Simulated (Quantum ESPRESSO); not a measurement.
# TePb (Fm-3m): what a setting does to the phonons, part 5 of 7

Which settings are enough for the phonons of TePb (Fm-3m)?

Quantum ESPRESSO 7.5; DFT LDA, scalar-relativistic, plane waves, PseudoDojo norm-conserving pseudopotentials.

So far. Step 30 (Linear response at Γ, k mesh 12×12×12): The highest optical mode without the LO-TO term lies at 48.7 cm⁻¹, +3.8 from the run before. Step 31 (The series together: k divisions): The loosest runs are far off; in its optical modes the run next to the reference lies 3.79 cm⁻¹ from it. The relaxed cell has a = 6.380 Å (conventional setting).

### Step 32. Ground state, ecutrho 328 Ry

File scf.in:

```
 &control
    calculation='scf',
    prefix='x',
    outdir='./tmp',
    pseudo_dir='./pseudo',
    tprnfor=.true.,
    tstress=.true.,
 /
 &system
    ibrav=2,
    celldm(1)=12.05719318,
    nat=2,
    ntyp=2,
    ecutwfc=82.0,
    occupations='fixed',
    nbnd=17,
 /
 &electrons
    conv_thr=1.0d-12,
    mixing_beta=0.7,
    electron_maxstep=100,
 /
ATOMIC_SPECIES
 Te    127.6000  Te.upf
 Pb    207.2000  Pb.upf
ATOMIC_POSITIONS crystal
 Te     0.500000000   0.500000000   0.500000000
 Pb     0.000000000   0.000000000   0.000000000
K_POINTS automatic
 8 8 8 0 0 0
```

Launch:

```console
OMP_NUM_THREADS=1 mpirun -n 8 pw.x -nk 8 -in scf.in > scf.out
```

Output:

```text
[banners, grids, parts of the stress and lines that vanish by symmetry left out]
[banner, memory and clock lines left out]
Program PWSCF v.7.5

[...]
kinetic-energy cutoff     =      82.0000  Ry
     charge density cutoff     =     328.0000  Ry
     scf convergence threshold =      1.0E-12
[...]
Exchange-correlation= SLA  PW   NOGX NOGC
                           (   1   4   0   0   0   0   0)
[...]
48 Sym. Ops., with inversion, found
[...]
number of k points=    29
[...]
End of self-consistent calculation
[...]
highest occupied, lowest unoccupied level (ev):     9.3180    9.8935
!    total energy              =    -349.84038354 Ry
[...]
convergence has been achieved in  12 iterations
[...]
atom    1 type  1   force =    -0.00000000   -0.00000000   -0.00000000
     atom    2 type  2   force =    -0.00000000   -0.00000000    0.00000000
     Total force =     0.000000     Total SCF correction =     0.000000
[...]
total   stress  (Ry/bohr**3)                   (kbar)     P=       -0.03
[...]
XML data file, charge density, pseudopotentials, collected wavefunctions
```

Wall time 14 s (8 MPI ranks of Intel Xeon at 2.70GHz, shared host); 1.9 min of CPU time.

### Step 33. Zone-centre response, ecutrho 328 Ry

The density cutoff sets the real-space grid. Four times the wave cutoff is exact for the density of norm-conserving files; finer grids help exchange and correlation, core corrections and augmentation charges.

It starts from a fresh copy of the ground state of step 32.

File ph.in:

```
phonons
 &inputph
    prefix='x',
    outdir='./tmp',
    fildyn='s.dyn',
    tr2_ph=1.0d-18,
    epsil=.true.,
 /
0.000000000000 0.000000000000 0.000000000000
```

Launch:

```console
OMP_NUM_THREADS=1 mpirun -n 8 ph.x -nk 8 -in ph.in > ph.out
```

Output:

```text
[banners, grids, parts of the stress and lines that vanish by symmetry left out]
[banner, memory and clock lines left out]
Program PHONON v.7.5

[...]
Exchange-correlation= PW
                           (   1   4   0   0   0   0   0)
[...]
kinetic-energy cut-off    =      82.0000  Ry
     charge density cut-off    =     328.0000  Ry
     convergence threshold     =      1.0E-18
[...]
Exchange-correlation= PW
                           (   1   4   0   0   0   0   0)
[...]
q = (   0.0000000   0.0000000   0.0000000 )
     49 Sym.Ops. (with q -> -q+G )
     G cutoff = 1207.8320  (  43895 G-vectors)     FFT grid: ( 50, 50, 50)
     number of k points=    29
[...]
Mode symmetry, O_h (m-3m)  point group:
[...]
Dielectric constant
[...]
End of electric fields calculation
          Dielectric constant in cartesian axis
          (      34.583054096       0.000000000       0.000000000 )
          (       0.000000000      34.583054096      -0.000000000 )
          (       0.000000000      -0.000000000      34.583054096 )
          Effective charges (d Force / dE) in cartesian axis without acoustic sum rule applied (asr)
           atom    1  Te    Mean Z*:       -5.90127
      Ex  (       -5.90127        0.00000        0.00000 )
      Ey  (        0.00000       -5.90127       -0.00000 )
      Ez  (        0.00000       -0.00000       -5.90127 )
           atom    2  Pb    Mean Z*:        5.84587
      Ex  (        5.84587        0.00000        0.00000 )
      Ey  (        0.00000        5.84587        0.00000 )
      Ez  (        0.00000        0.00000        5.84587 )
          Effective charges Sum: Mean:       -0.05540
[...]
Effective charges (d Force / dE) in cartesian axis with asr applied:
           atom    1  Te    Mean Z*:       -5.87357
[...]
atom    2  Pb    Mean Z*:        5.87357
[...]
Representation #   1 modes #   1   2   3
[...]
End of self-consistent calculation
     Convergence has been achieved
     Representation #   2 modes #   4   5   6
[...]
[... iterations left out ...]
      iter #   4   av.it.:  14.1
      thresh= 8.516E-06 alpha_mix =  0.700 |ddv_scf|^2 =  1.170E-10
```

The job ended after 3.2 min (8 MPI ranks).

The run was cut off at its time limit.

### Step 34. Self-consistent run for the response, ecutrho 492 Ry

Changes to scf.in since step 32:

```diff
@@ -14,2 +14,3 @@
     ecutwfc=82.0,
+    ecutrho=492.0,
     occupations='fixed',
```

Launch:

```console
OMP_NUM_THREADS=1 mpirun -n 8 pw.x -nk 8 -in scf.in > scf.out
```

Output:

```text
[banners, grids, parts of the stress and lines that vanish by symmetry left out]
[banner, memory and clock lines left out]
Program PWSCF v.7.5

[...]
kinetic-energy cutoff     =      82.0000  Ry
     charge density cutoff     =     492.0000  Ry
     scf convergence threshold =      1.0E-12
[...]
Exchange-correlation= SLA  PW   NOGX NOGC
                           (   1   4   0   0   0   0   0)
[...]
48 Sym. Ops., with inversion, found
[...]
number of k points=    29
[...]
End of self-consistent calculation
[...]
highest occupied, lowest unoccupied level (ev):     9.3180    9.8935
!    total energy              =    -349.84038354 Ry
[...]
convergence has been achieved in  12 iterations
[...]
atom    1 type  1   force =    -0.00000000   -0.00000000    0.00000000
     atom    2 type  2   force =     0.00000000    0.00000000   -0.00000000
     Total force =     0.000000     Total SCF correction =     0.000000
[...]
total   stress  (Ry/bohr**3)                   (kbar)     P=       -0.03
[...]
XML data file, charge density, pseudopotentials, collected wavefunctions
```

Run time: 13 s. Hardware: 8 MPI ranks; 98 s of CPU time.

### Step 35. Zone-centre response, ecutrho 492 Ry

It starts from a fresh copy of the ground state of step 34.

ph.in is that of step 33.

Launch:

```console
OMP_NUM_THREADS=1 mpirun -n 8 ph.x -nk 8 -in ph.in > ph.out
```

Output:

```text
[banners, grids, parts of the stress and lines that vanish by symmetry left out]
[banner, memory and clock lines left out]
Program PHONON v.7.5

[...]
Exchange-correlation= PW
                           (   1   4   0   0   0   0   0)
[...]
kinetic-energy cut-off    =      82.0000  Ry
     charge density cut-off    =     492.0000  Ry
     convergence threshold     =      1.0E-18
[...]
Exchange-correlation= PW
                           (   1   4   0   0   0   0   0)
[...]
q = (   0.0000000   0.0000000   0.0000000 )
     49 Sym.Ops. (with q -> -q+G )
     G cutoff = 1811.7481  (  80899 G-vectors)     FFT grid: ( 64, 64, 64)
     G cutoff = 1207.8320  (  43895 G-vectors)  smooth grid: ( 50, 50, 50)
     number of k points=    29
[...]
Mode symmetry, O_h (m-3m)  point group:
[...]
Dielectric constant
[...]
End of electric fields calculation
          Dielectric constant in cartesian axis
          (      34.583055152       0.000000000       0.000000000 )
          (       0.000000000      34.583055152      -0.000000000 )
          (       0.000000000      -0.000000000      34.583055152 )
          Effective charges (d Force / dE) in cartesian axis without acoustic sum rule applied (asr)
           atom    1  Te    Mean Z*:       -5.90129
      Ex  (       -5.90129       -0.00000       -0.00000 )
      Ey  (        0.00000       -5.90129        0.00000 )
      Ez  (        0.00000       -0.00000       -5.90129 )
           atom    2  Pb    Mean Z*:        5.84580
      Ex  (        5.84580       -0.00000        0.00000 )
      Ey  (        0.00000        5.84580        0.00000 )
      Ez  (       -0.00000       -0.00000        5.84580 )
          Effective charges Sum: Mean:       -0.05549
[...]
Effective charges (d Force / dE) in cartesian axis with asr applied:
           atom    1  Te    Mean Z*:       -5.87354
[...]
atom    2  Pb    Mean Z*:        5.87354
[...]
Representation #   1 modes #   1   2   3
[...]
End of self-consistent calculation
     Convergence has been achieved
     Representation #   2 modes #   4   5   6
[...]
iter #   3   av.it.:  14.6
      thresh= 6.586E-05 alpha_mix =  0.700 |ddv_scf|^2 =  3.458E-09
```

Wall time 3.6 min (8 MPI ranks).

The run was cut off at its time limit.

### Step 36. Ground state, ecutrho 656 Ry

Changes to scf.in since step 34:

```diff
@@ -14,3 +14,3 @@
     ecutwfc=82.0,
-    ecutrho=492.0,
+    ecutrho=656.0,
     occupations='fixed',
```

Launch:

```console
OMP_NUM_THREADS=1 mpirun -n 8 pw.x -nk 8 -in scf.in > scf.out
```

Output:

```text
[banners, grids, parts of the stress and lines that vanish by symmetry left out]
[banner, memory and clock lines left out]
Program PWSCF v.7.5

[...]
kinetic-energy cutoff     =      82.0000  Ry
     charge density cutoff     =     656.0000  Ry
     scf convergence threshold =      1.0E-12
[...]
Exchange-correlation= SLA  PW   NOGX NOGC
                           (   1   4   0   0   0   0   0)
[...]
48 Sym. Ops., with inversion, found
[...]
number of k points=    29
[...]
End of self-consistent calculation
[...]
highest occupied, lowest unoccupied level (ev):     9.3180    9.8935
!    total energy              =    -349.84038354 Ry
[...]
convergence has been achieved in  12 iterations
[...]
atom    1 type  1   force =    -0.00000000   -0.00000000    0.00000000
     atom    2 type  2   force =     0.00000000    0.00000000   -0.00000000
     Total force =     0.000000     Total SCF correction =     0.000000
[...]
total   stress  (Ry/bohr**3)                   (kbar)     P=       -0.03
[...]
XML data file, charge density, pseudopotentials, collected wavefunctions
```

It took 14 s on 8 MPI ranks.

### Step 37. Zone-centre response, ecutrho 656 Ry

It starts from a fresh copy of the ground state of step 36.

ph.in is that of step 35.

Launch:

```console
OMP_NUM_THREADS=1 mpirun -n 8 ph.x -nk 8 -in ph.in > ph.out
```

Output:

```text
[banners, grids, parts of the stress and lines that vanish by symmetry left out]
[banner, memory and clock lines left out]
Program PHONON v.7.5

[...]
Exchange-correlation= PW
                           (   1   4   0   0   0   0   0)
[...]
kinetic-energy cut-off    =      82.0000  Ry
     charge density cut-off    =     656.0000  Ry
     convergence threshold     =      1.0E-18
[...]
Exchange-correlation= PW
                           (   1   4   0   0   0   0   0)
[...]
q = (   0.0000000   0.0000000   0.0000000 )
     49 Sym.Ops. (with q -> -q+G )
     G cutoff = 2415.6641  ( 124389 G-vectors)     FFT grid: ( 72, 72, 72)
     G cutoff = 1207.8320  (  43895 G-vectors)  smooth grid: ( 50, 50, 50)
     number of k points=    29
[...]
Mode symmetry, O_h (m-3m)  point group:
[...]
Dielectric constant
[...]
End of electric fields calculation
          Dielectric constant in cartesian axis
          (      34.583055153       0.000000000       0.000000000 )
          (       0.000000000      34.583055153      -0.000000000 )
          (       0.000000000      -0.000000000      34.583055153 )
          Effective charges (d Force / dE) in cartesian axis without acoustic sum rule applied (asr)
           atom    1  Te    Mean Z*:       -5.90129
      Ex  (       -5.90129        0.00000        0.00000 )
      Ey  (        0.00000       -5.90129       -0.00000 )
      Ez  (       -0.00000       -0.00000       -5.90129 )
           atom    2  Pb    Mean Z*:        5.84580
      Ex  (        5.84580        0.00000        0.00000 )
      Ey  (        0.00000        5.84580       -0.00000 )
      Ez  (        0.00000       -0.00000        5.84580 )
          Effective charges Sum: Mean:       -0.05549
[...]
Effective charges (d Force / dE) in cartesian axis with asr applied:
           atom    1  Te    Mean Z*:       -5.87354
[...]
atom    2  Pb    Mean Z*:        5.87354
[...]
Representation #   1 modes #   1   2   3
[...]
End of self-consistent calculation
     Convergence has been achieved
     Representation #   2 modes #   4   5   6
[...]
iter #   3   av.it.:  14.9
      thresh= 5.519E-05 alpha_mix =  0.700 |ddv_scf|^2 =  2.429E-09
```

Run time: 4.4 min. Hardware: 8 MPI ranks.

The run was cut off at its time limit.

### Step 38. Self-consistent run for the response, ecutrho 820 Ry

Changes to scf.in since step 36:

```diff
@@ -14,3 +14,3 @@
     ecutwfc=82.0,
-    ecutrho=656.0,
+    ecutrho=820.0,
     occupations='fixed',
```

Launch:

```console
OMP_NUM_THREADS=1 mpirun -n 8 pw.x -nk 8 -in scf.in > scf.out
```

Output:

```text
[banners, grids, parts of the stress and lines that vanish by symmetry left out]
[banner, memory and clock lines left out]
Program PWSCF v.7.5

[...]
kinetic-energy cutoff     =      82.0000  Ry
     charge density cutoff     =     820.0000  Ry
     scf convergence threshold =      1.0E-12
[...]
Exchange-correlation= SLA  PW   NOGX NOGC
                           (   1   4   0   0   0   0   0)
[...]
48 Sym. Ops., with inversion, found
[...]
number of k points=    29
[...]
End of self-consistent calculation
[...]
highest occupied, lowest unoccupied level (ev):     9.3180    9.8935
!    total energy              =    -349.84038354 Ry
[...]
convergence has been achieved in  12 iterations
[...]
atom    1 type  1   force =    -0.00000000   -0.00000000    0.00000000
     atom    2 type  2   force =    -0.00000000   -0.00000000    0.00000000
     Total force =     0.000000     Total SCF correction =     0.000000
[...]
total   stress  (Ry/bohr**3)                   (kbar)     P=       -0.03
[...]
XML data file, charge density, pseudopotentials, collected wavefunctions
```

Wall time 19 s (8 MPI ranks).

### Step 39. Zone-centre response, ecutrho 820 Ry

It starts from a fresh copy of the ground state of step 38.

ph.in is that of step 37.

Launch:

```console
OMP_NUM_THREADS=1 mpirun -n 8 ph.x -nk 8 -in ph.in > ph.out
```

Output:

```text
[banners, grids, parts of the stress and lines that vanish by symmetry left out]
[banner, memory and clock lines left out]
Program PHONON v.7.5

[...]
Exchange-correlation= PW
                           (   1   4   0   0   0   0   0)
[...]
kinetic-energy cut-off    =      82.0000  Ry
     charge density cut-off    =     820.0000  Ry
     convergence threshold     =      1.0E-18
[...]
Exchange-correlation= PW
                           (   1   4   0   0   0   0   0)
[...]
q = (   0.0000000   0.0000000   0.0000000 )
     49 Sym.Ops. (with q -> -q+G )
     G cutoff = 3019.5801  ( 173631 G-vectors)     FFT grid: ( 80, 80, 80)
     G cutoff = 1207.8320  (  43895 G-vectors)  smooth grid: ( 50, 50, 50)
     number of k points=    29
[...]
Mode symmetry, O_h (m-3m)  point group:
[...]
Dielectric constant
[...]
End of electric fields calculation
          Dielectric constant in cartesian axis
          (      34.583055156       0.000000000       0.000000000 )
          (       0.000000000      34.583055156       0.000000000 )
          (       0.000000000       0.000000000      34.583055156 )
          Effective charges (d Force / dE) in cartesian axis without acoustic sum rule applied (asr)
           atom    1  Te    Mean Z*:       -5.90129
      Ex  (       -5.90129       -0.00000       -0.00000 )
      Ey  (       -0.00000       -5.90129        0.00000 )
      Ez  (       -0.00000        0.00000       -5.90129 )
           atom    2  Pb    Mean Z*:        5.84580
      Ex  (        5.84580        0.00000       -0.00000 )
      Ey  (        0.00000        5.84580        0.00000 )
      Ez  (       -0.00000       -0.00000        5.84580 )
          Effective charges Sum: Mean:       -0.05549
[...]
Effective charges (d Force / dE) in cartesian axis with asr applied:
           atom    1  Te    Mean Z*:       -5.87354
[...]
atom    2  Pb    Mean Z*:        5.87354
[...]
Representation #   1 modes #   1   2   3
[...]
End of self-consistent calculation
     Convergence has been achieved
     Representation #   2 modes #   4   5   6
[...]
[... iterations left out ...]
      iter #   5   av.it.:  15.1
      thresh= 5.345E-07 alpha_mix =  0.700 |ddv_scf|^2 =  1.115E-13
```

It took 5.7 min on 8 MPI ranks.

The run was cut off at its time limit.

### Step 40. Self-consistent run for the response, ecutrho 984 Ry

Changes to scf.in since step 38:

```diff
@@ -14,3 +14,3 @@
     ecutwfc=82.0,
-    ecutrho=820.0,
+    ecutrho=984.0,
     occupations='fixed',
```

Launch:

```console
OMP_NUM_THREADS=1 mpirun -n 8 pw.x -nk 8 -in scf.in > scf.out
```

Output:

```text
[banners, grids, parts of the stress and lines that vanish by symmetry left out]
[banner, memory and clock lines left out]
Program PWSCF v.7.5

[...]
kinetic-energy cutoff     =      82.0000  Ry
     charge density cutoff     =     984.0000  Ry
     scf convergence threshold =      1.0E-12
[...]
Exchange-correlation= SLA  PW   NOGX NOGC
                           (   1   4   0   0   0   0   0)
[...]
48 Sym. Ops., with inversion, found
[...]
number of k points=    29
[...]
End of self-consistent calculation
[...]
highest occupied, lowest unoccupied level (ev):     9.3180    9.8935
!    total energy              =    -349.84038354 Ry
[...]
convergence has been achieved in  12 iterations
[...]
atom    1 type  1   force =     0.00000000    0.00000000   -0.00000000
     atom    2 type  2   force =     0.00000000    0.00000000    0.00000000
     Total force =     0.000000     Total SCF correction =     0.000000
[...]
total   stress  (Ry/bohr**3)                   (kbar)     P=       -0.03
[...]
XML data file, charge density, pseudopotentials, collected wavefunctions
```

The job ended after 19 s (8 MPI ranks; 2.4 min of CPU time).

### Step 41. Zone-centre response, ecutrho 984 Ry

It starts from a fresh copy of the ground state of step 40.

ph.in is that of step 39.

Launch:

```console
OMP_NUM_THREADS=1 mpirun -n 8 ph.x -nk 8 -in ph.in > ph.out
```

Output:

```text
[banners, grids, parts of the stress and lines that vanish by symmetry left out]
[banner, memory and clock lines left out]
Program PHONON v.7.5

[...]
Exchange-correlation= PW
                           (   1   4   0   0   0   0   0)
[...]
kinetic-energy cut-off    =      82.0000  Ry
     charge density cut-off    =     984.0000  Ry
     convergence threshold     =      1.0E-18
[...]
Exchange-correlation= PW
                           (   1   4   0   0   0   0   0)
[...]
q = (   0.0000000   0.0000000   0.0000000 )
     49 Sym.Ops. (with q -> -q+G )
     G cutoff = 3623.4961  ( 228489 G-vectors)     FFT grid: ( 90, 90, 90)
     G cutoff = 1207.8320  (  43895 G-vectors)  smooth grid: ( 50, 50, 50)
     number of k points=    29
[...]
Mode symmetry, O_h (m-3m)  point group:
[...]
Dielectric constant
[...]
End of electric fields calculation
          Dielectric constant in cartesian axis
[...]
Ey  (       -0.00000       -5.90129       -0.00000 )
      Ez  (        0.00000        0.00000       -5.90129 )
           atom    2  Pb    Mean Z*:        5.84580
      Ex  (        5.84580        0.00000        0.00000 )
      Ey  (        0.00000        5.84580        0.00000 )
      Ez  (        0.00000        0.00000        5.84580 )
          Effective charges Sum: Mean:       -0.05549
[...]
Effective charges (d Force / dE) in cartesian axis with asr applied:
           atom    1  Te    Mean Z*:       -5.87354
[...]
atom    2  Pb    Mean Z*:        5.87354
[...]
q = (    0.000000000   0.000000000   0.000000000 )
[...]
freq (    1) =      -0.055996 [THz] =      -1.867811 [cm-1]
     freq (    2) =      -0.055996 [THz] =      -1.867811 [cm-1]
     freq (    3) =      -0.055996 [THz] =      -1.867811 [cm-1]
     freq (    4) =       1.344734 [THz] =      44.855484 [cm-1]
     freq (    5) =       1.344734 [THz] =      44.855484 [cm-1]
     freq (    6) =       1.344734 [THz] =      44.855484 [cm-1]
[...]
Mode symmetry, O_h (m-3m)  point group:
     freq (   1-   3) =         -1.9  [cm-1]   --> T_1u G_15  G_4- I
     freq (   4-   6) =         44.9  [cm-1]   --> T_1u G_15  G_4- I
```

Wall time 6.8 min (8 MPI ranks); 54 min of CPU time.

The highest optical mode without the LO-TO term lies at 44.9 cm⁻¹.

### Step 42. Ground state, conv_thr 0.0001 Ry

Changes to scf.in since step 40:

```diff
@@ -14,3 +14,2 @@
     ecutwfc=82.0,
-    ecutrho=984.0,
     occupations='fixed',
@@ -19,3 +18,3 @@
  &electrons
-    conv_thr=1.0d-12,
+    conv_thr=1.0d-04,
     mixing_beta=0.7,
```

Launch:

```console
OMP_NUM_THREADS=1 mpirun -n 8 pw.x -nk 8 -in scf.in > scf.out
```

Output:

```text
[banners, grids, parts of the stress and lines that vanish by symmetry left out]
[banner, memory and clock lines left out]
Program PWSCF v.7.5

[...]
kinetic-energy cutoff     =      82.0000  Ry
     charge density cutoff     =     328.0000  Ry
     scf convergence threshold =      1.0E-04
[...]
Exchange-correlation= SLA  PW   NOGX NOGC
                           (   1   4   0   0   0   0   0)
[...]
48 Sym. Ops., with inversion, found
[...]
number of k points=    29
[...]
End of self-consistent calculation
[...]
highest occupied, lowest unoccupied level (ev):     9.3161    9.8936
!    total energy              =    -349.84037334 Ry
[...]
convergence has been achieved in   4 iterations
[...]
atom    1 type  1   force =     0.00000000    0.00000000   -0.00000000
     atom    2 type  2   force =     0.00000000    0.00000000   -0.00000000
     Total force =     0.000000     Total SCF correction =     0.000000
[...]
total   stress  (Ry/bohr**3)                   (kbar)     P=       -2.23
[...]
XML data file, charge density, pseudopotentials, collected wavefunctions
```

Wall time 6.7 s (8 MPI ranks).

[end of part 5 of 7]

[Host names and launcher messages were left out of these logs when they were recorded.]

[Logs are printed without paths, hosts, clocks, repeated set-up lines and the standing remarks that a program may print on its own settings, such as how far it seeks lower states.]

[Hosts, paths, dates, database ids (printed as entryN), source tags and the programs' standing remarks are cut or masked in the printed files.]
